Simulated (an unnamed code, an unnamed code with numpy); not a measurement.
## BN: strain of the first free axis against imposed strain, fitted and tested on a withheld row

System: BN, 1 B and 1 N in the cell. From the study “BN under biaxial strain, [111] free”.

Method: DFT r2SCAN, scalar-relativistic, plane waves, PAW; PAW set soft_1 (unnamed code). Settings shared by all rows: cutoff 500 eV, 8×8×8 k-mesh. Under compression the gap changes by -9 meV for each per cent of compression (line through 5 points, worst residual 4 meV). Under tension the gap changes by -54 meV for each per cent of tension (line through 5 points, worst residual 1 meV). The strain splits the valence top: the next level lies 63 meV below it at -1 % and 44 meV below it at +1 %. Without spin–orbit coupling, spacings that are not well above its splitting, and the hole masses, are not those of the real crystal. Semilocal functionals usually give gaps that are too small, and light masses that are too light along with them.

In-plane strain imposed, axis [111] free.

The table, with one value held back:

```csv
imposed strain,strain of the first free axis
-0.02,?
-0.015,0.00237
-0.01,0.00158
-0.005,0.00079
0,0.00000
0.005,-0.00079
0.01,-0.00158
0.015,-0.00233
0.02,-0.00310
```

Choose a law, fit it, and give the withheld strain of the first free axis (imposed strain = -0.02).

**Law.** Within linear elasticity a free axis answers in proportion to the imposed strain x; a constant takes up the residual stress of the start and a quadratic term the anharmonic part. In symbols, η = c0 + c1 x + c2 x².

**Fit.** Least squares on 8 rows gives c0 = -4.8810e-6, c1 = -0.157071 and c2 = 0.109524.

```csv
imposed strain,computed,fit,computed − fit
-0.015,0.00237,0.002376,-0.000006
-0.01,0.00158,0.001577,0.000003
-0.005,0.00079,0.000783,0.000007
0,0.00000,-0.000005,0.000005
0.005,-0.00079,-0.000787,-0.000003
0.01,-0.00158,-0.001565,-0.000015
0.015,-0.00233,-0.002336,0.000006
0.02,-0.00310,-0.003102,0.000002
```

The ratio is c1 = -0.157.

**Prediction.** At imposed strain = -0.02 the law predicts 0.003180. The computed value is 0.00317, 0.000010 below the prediction (0.3 % of it). The row lies beyond the fitted rows, so this is an extrapolation. The miss is 1.5 times the rms residual of the fit, 0.000007.

Wall times in the study that this comes from, which may hold more runs than are used here (unnamed code, r2SCAN, BN, 2 atoms, k-mesh 8×8×8, cutoff 500 eV), all on 4 threads of Intel Xeon Platinum 8375C at 2.90GHz (Ice Lake), shared host:

| run | dense mesh | runs | wall time |
| --- | --- | --- | --- |
| SCF | – | 2 | 0.39 to 2.5 s each |
| cell relaxation | – | 2 | 1.1 to 1.2 s each |
| SCF, dense-mesh levels and bands, from a saved state | 16×16×16 | 1 | 0.74 s |
| SCF and states at listed k-points, from a saved state | – | 9 | 0.59 to 0.87 s each |
| relaxation of atoms | – | 14 | 1.2 to 2.1 s each |
| SCF, dense-mesh levels and bands, from a saved state | 12×12×12 | 8 | 1 to 1.2 s each |

Each time is that of one step. Some steps read the files of earlier runs, which need not all be listed here.

[Launcher and loader lines and one remark on files are left out of these logs.]

[Logs are printed without paths, hosts, clocks, repeated set-up lines and the standing remarks that a program may print on its own settings, such as how far it seeks lower states.]

[Hosts, paths, dates, database ids (printed as entryN), source tags and the programs' standing remarks are cut or masked in the printed files.]
